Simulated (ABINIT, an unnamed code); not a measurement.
# AlN (P6_3mc): G0W0 on several meshes in ABINIT, part 2 of 2

Aim: the GW shift of AlN (P6_3mc) against the k mesh.

ABINIT 10.8.3.22 (patched build); LDA and many-body steps on it, plane waves. Known limits of the many-body steps: not at the basis limit; coarse k mesh.

So far. Step 4 (3×3×2): The gap on the mesh goes from 4.26 eV to 5.59 eV, a correction of +1.34 eV. Step 5 (Empty states on the mesh, 6×6×4 mesh, 62 bands): On this mesh the gap is 4.255 eV.

The database entry behind the starting cell differs from later determinations by our own check (inner coordinate u about 0.002 short), so it need not match the best structure at ambient conditions.

### 6. Screening, 6×6×4 mesh, 58 bands, screening to 141.5 eV

This step: RPA screening on LDA, plane waves, norm-conserving pseudopotentials.

run.abi reads:

```
acell 3*1.0 Angstrom
rprim 
  3.113000000011 -0.000000000003 0.000000000000
  -1.556500000003 2.695937081992 0.000000000000
  0.000000000000 0.000000000000 4.981000000000
ntypat 2
znucl 13 7
natom 4
typat 1 1 2 2
xred 
  0.333333333333 0.666666666667 0.000000000000
  0.666666666667 0.333333333333 0.500000000000
  0.333333333333 0.666666666667 0.380000000000
  0.666666666667 0.333333333333 0.880000000000
pp_dirpath "pseudos"
pseudos "Al.upf, N.upf"
ecut 36
ngkpt 6 6 4
nshiftk 1
shiftk 0 0 0
kptopt 1
chksymbreak 0
istwfk *1
occopt 1
irdwfk 1
optdriver 3
nband 58
ecuteps 5.2
inclvkb 2
awtr 1
symchi 1
indata_prefix "in"
outdata_prefix "out"
tmpdata_prefix "tmp"
```

Run with:

```bash
> abinit run.abi > log
```

Numbers of over 12 decimals in the logs are rounded to 6 here.

Output:

```text
.Version 10.8.3.22 of ABINIT. v10.8.2 released Aug 2026.

 Symmetries : space group P6_3 m c (#186); Bravais hP (primitive hexag.)
[... echo of the input left out ...]
== DATASET  1 ==================================================================
-   mpi_nproc: 1, omp_nthreads: -1 (-1 if OMP is not activated)

--- !DatasetInfo
iteration_state: {dtset: 1, }
dimensions: {natom: 4, nkpt: 21, mband: 58, nsppol: 1, nspinor: 1, nspden: 1, mpw: 2934, }
cutoff_energies: {ecut:  36.0, pawecutdg:  -1.0, }
electrons: {nelect:   1.60000000E+01, charge:   0.00000000E+00, occopt:   1.00000000E+00, tsmear:   1.00000000E-02, }

 SCREENING: Calculation of the susceptibility and dielectric matrices

 Based on a program developped by R.W. Godby, V. Olevano, G. Onida, and L. Reining.
 Incorporated in ABINIT by V. Olevano, G.-M. Rignanese, and M. Torrent.
.Using double precision arithmetic ; gwpc =  8

[... cell and pseudopotentials left out ...]
--------------------------------------------------------------------------------

 ==== K-mesh for the wavefunctions ====
 Number of points in the irreducible wedge :    21
[... list of points left out ...]
 Together with 12 symmetry operations and time-reversal symmetry
 yields   144 points in the full Brillouin Zone.

 ==== Q-mesh for the screening function ====
 Number of points in the irreducible wedge :    21
[... list of points left out ...]
 Together with 12 symmetry operations and time-reversal symmetry
 yields   144 points in the full Brillouin Zone.

 setmesh: FFT mesh size selected  =    20x   20x   36
          total number of points  =        14400

 vcoul_init : cutoff-mode = AUXILIARY_FUNCTION
 q-points for optical limit:   1
     1)      0.000010    0.000020    0.000030

- screening: taking advantage of time-reversal symmetry
- Maximum band index for partially occupied states nbvw = 8
- Remaining bands to be divided among processors   nbcw = 50
- Number of bands treated by each node ~50

 Number of electrons calculated from density =   16.0000; Expected =   16.0000
 average of density, n =  0.056718
 r_s =    1.6146
 omega_plasma =   22.9728 [eV]

 calculating chi0 at frequencies [eV] :
  1    0.000000E+00    0.000000E+00
  2    0.000000E+00    2.297283E+01

--------------------------------------------------------------------------------
  q-point number  1        q = ( 0.000000, 0.000000, 0.000000) [r.l.u.]
--------------------------------------------------------------------------------
[... chi0 elements left out ...]
 For q-point:  0.000010 0.000020 0.000030
  dielectric constant =   4.2970
  dielectric constant without local fields =   4.7143

  Average fulfillment of the sum rule on Im[epsilon] for q-point    1 :     64.53  [%]
[... wings left out ...]
  q-point number  2        q = ( 0.166667, 0.000000, 0.000000) [r.l.u.]
--------------------------------------------------------------------------------
[... chi0 elements left out ...]
  Average fulfillment of the sum rule on Im[epsilon] for q-point    2 :     80.01  [%]

 [... 19 further q-points ...]
```

This step gave:

* ε∞ with local fields, on this mesh, along the program's q direction: 4.297
* the same without local fields: 4.714
* plasma frequency: 22.97 eV
* plane waves in the screening matrix: 147

### 7. 6×6×4

This step: G0W0 on LDA, plane waves, norm-conserving pseudopotentials.

Edit run.abi of step 6 so:

```diff
@@ -25,8 +25,15 @@
 irdwfk 1
-optdriver 3
+optdriver 4
 nband 58
+gwcalctyp 0
+ecutsigx 36
+symsigma 1
+nkptgw 1
+kptgw 
+  0.0000000000 0.0000000000 0.0000000000
+bdgw 
+  6 10
 ecuteps 5.2
-inclvkb 2
-awtr 1
-symchi 1
+irdscr 1
+ppmodel 1
 indata_prefix "in"
```

Run with:

```bash
> abinit run.abi > log
```

Output:

```text
.Version 10.8.3.22 of ABINIT. v10.8.2 released Aug 2026.

 Symmetries : space group P6_3 m c (#186); Bravais hP (primitive hexag.)
[... echo of the input left out ...]
== DATASET  1 ==================================================================
-   mpi_nproc: 1, omp_nthreads: -1 (-1 if OMP is not activated)

--- !DatasetInfo
iteration_state: {dtset: 1, }
dimensions: {natom: 4, nkpt: 21, mband: 58, nsppol: 1, nspinor: 1, nspden: 1, mpw: 2934, }
cutoff_energies: {ecut:  36.0, pawecutdg:  -1.0, }
electrons: {nelect:   1.60000000E+01, charge:   0.00000000E+00, occopt:   1.00000000E+00, tsmear:   1.00000000E-02, }

 SIGMA: Calculation of the GW corrections

 Based on a program developped by R.W. Godby, V. Olevano, G. Onida, and L. Reining.
 Incorporated in ABINIT by V. Olevano, G.-M. Rignanese, and M. Torrent.
.Using double precision arithmetic ; gwpc =  8

[... cell and pseudopotentials left out ...]
--------------------------------------------------------------------------------

 ==== K-mesh for the wavefunctions ====
 Number of points in the irreducible wedge :    21
[... list of points left out ...]
 Together with 12 symmetry operations and time-reversal symmetry
 yields   144 points in the full Brillouin Zone.

 ==== Q-mesh for screening function ====
 Number of points in the irreducible wedge :    21
[... list of points left out ...]
 Together with 12 symmetry operations and time-reversal symmetry
 yields   144 points in the full Brillouin Zone.

 vcoul_init : cutoff-mode = AUXILIARY_FUNCTION
 q-points for optical limit:   1
     1)      0.000010    0.000020    0.000030
 setmesh: FFT mesh size selected  =    27x   27x   54
          total number of points  =        39366

 Number of electrons calculated from density =   16.0000; Expected =   16.0000
[...]
number of q-points in IBZ                          21
 number of symmetry operations                      12
 number of k-points in BZ                          144
 number of q-points in BZ                          144
 number of frequencies for dSigma/dE                 9
 frequency step for dSigma/dE [eV]                0.25
 number of omega for Sigma on real axis              0
 max omega for Sigma on real axis  [eV]           0.00
 zcut for avoiding poles [eV]                     0.10

 EPSILON^-1 parameters (SCR file):
 dimension of the eps^-1 matrix on file            147
 dimension of the eps^-1 matrix used               147
 number of plane-waves for wavefunctions          2863
 number of bands                                    58
 number of q-points in IBZ                          21
 number of frequencies                               2
 number of real frequencies                          1
 number of imag frequencies                          1

 matrix elements of self-energy operator (all in [eV])

 Perturbative Calculation

--- !SelfEnergy_ee
iteration_state: {dtset: 1, }
kpoint     : [   0.000,    0.000,    0.000, ]
spin       : 1
KS_gap     :    4.255
QP_gap     :    5.684
Delta_QP_KS:    1.429
data: !SigmaeeData |
     Band     E0 <VxcDFT>   SigX SigC(E0)      Z dSigC/dE  Sig(E)    E-E0       E
        6   5.481 -16.803 -20.935   3.490   0.790  -0.266 -17.310  -0.508   4.973
        7   5.481 -16.803 -20.935   3.490   0.790  -0.266 -17.310  -0.508   4.973
        8   5.659 -16.908 -20.973   3.460   0.790  -0.265 -17.386  -0.478   5.181
        9   9.914 -12.746  -8.139  -3.446   0.819  -0.222 -11.795   0.950  10.865
       10  12.222 -11.101  -5.870  -3.984   0.827  -0.208 -10.070   1.031  13.253

== END DATASET(S) ==============================================================
================================================================================

 -outvars: echo values of variables after computation  --------
           etotal      0.0000000000E+00
            nband          58
             nkpt          21
          spgroup         186
 [... the other variables as echoed above ...]

 Calculation completed.
```

This step gave:

```yaml
g0w0_gap_on_the_points_computed: 5.684 eV
starting_gap_on_the_mesh: 4.255 eV
k_of_the_valence_top: 0, 0, 0
k_of_the_conduction_bottom: 0, 0, 0
z_at_the_valence_top: 0.79
z_at_the_conduction_bottom: 0.819
least_direct_g0w0_gap_on_the_computed_points: 5.684 eV
```

Against G0W0 in ABINIT (3×3×2 mesh, 58 bands, screening to 141.5 eV, Godby-Needs plasmon pole), the gap moves by +0.090 eV.

### 8. The runs together

```tsv
run	mesh	bands	screening cutoff (eV)	DFT gap (eV)	gap on the mesh (eV)	direct (eV)	ε∞ used
3×3×2	3×3×2	58	141.5	4.255	5.594	5.594	5.05
6×6×4	6×6×4	58	141.5	4.255	5.684	5.684	4.30
```

### 9. Outcome

```yaml
3x3x2: 5.594 eV
6x6x4: 5.684 eV
known_limits: not at the basis limit; coarse k mesh
```

**Reading.** 6×6×4: +0.090 eV against 3×3×2. Bands and cutoff are finite, so the gap is not at the basis limit. The miss can reach some tenths of an eV and take either sign; the mesh is an error of its own. In the G0W0 runs levels were corrected at 1 k point alone, so a gap called «on the mesh» is the least over those, and an edge elsewhere would be missed. The 3×3×2 mesh is coarse for this cell, which bears on the long-range parts of exchange and screening.

[Paths, hosts, dates, memory and timing lines, banners, echoed tables and standing remarks are left out of the program output.]

[Logs are printed without paths, hosts, clocks, repeated set-up lines and the standing remarks that a program may print on its own settings, such as how far it seeks lower states.]

[Runs of the session that timed out or met a known fault of the program may be left out.]

[Hosts, paths, dates, database ids (printed as entryN), source tags and the programs' standing remarks are cut or masked in the printed files.]

[G0W0 gaps are taken among the corrected bands and points alone; a level outside them can change the order at an edge.]

[Where the unnamed code stands beside ABINIT at settings called matched, ABINIT's density can come from a denser mesh and the files from another edition; pairs whose starting gaps differed by over 0.03 eV were left out, so agreement reads better than it is.]
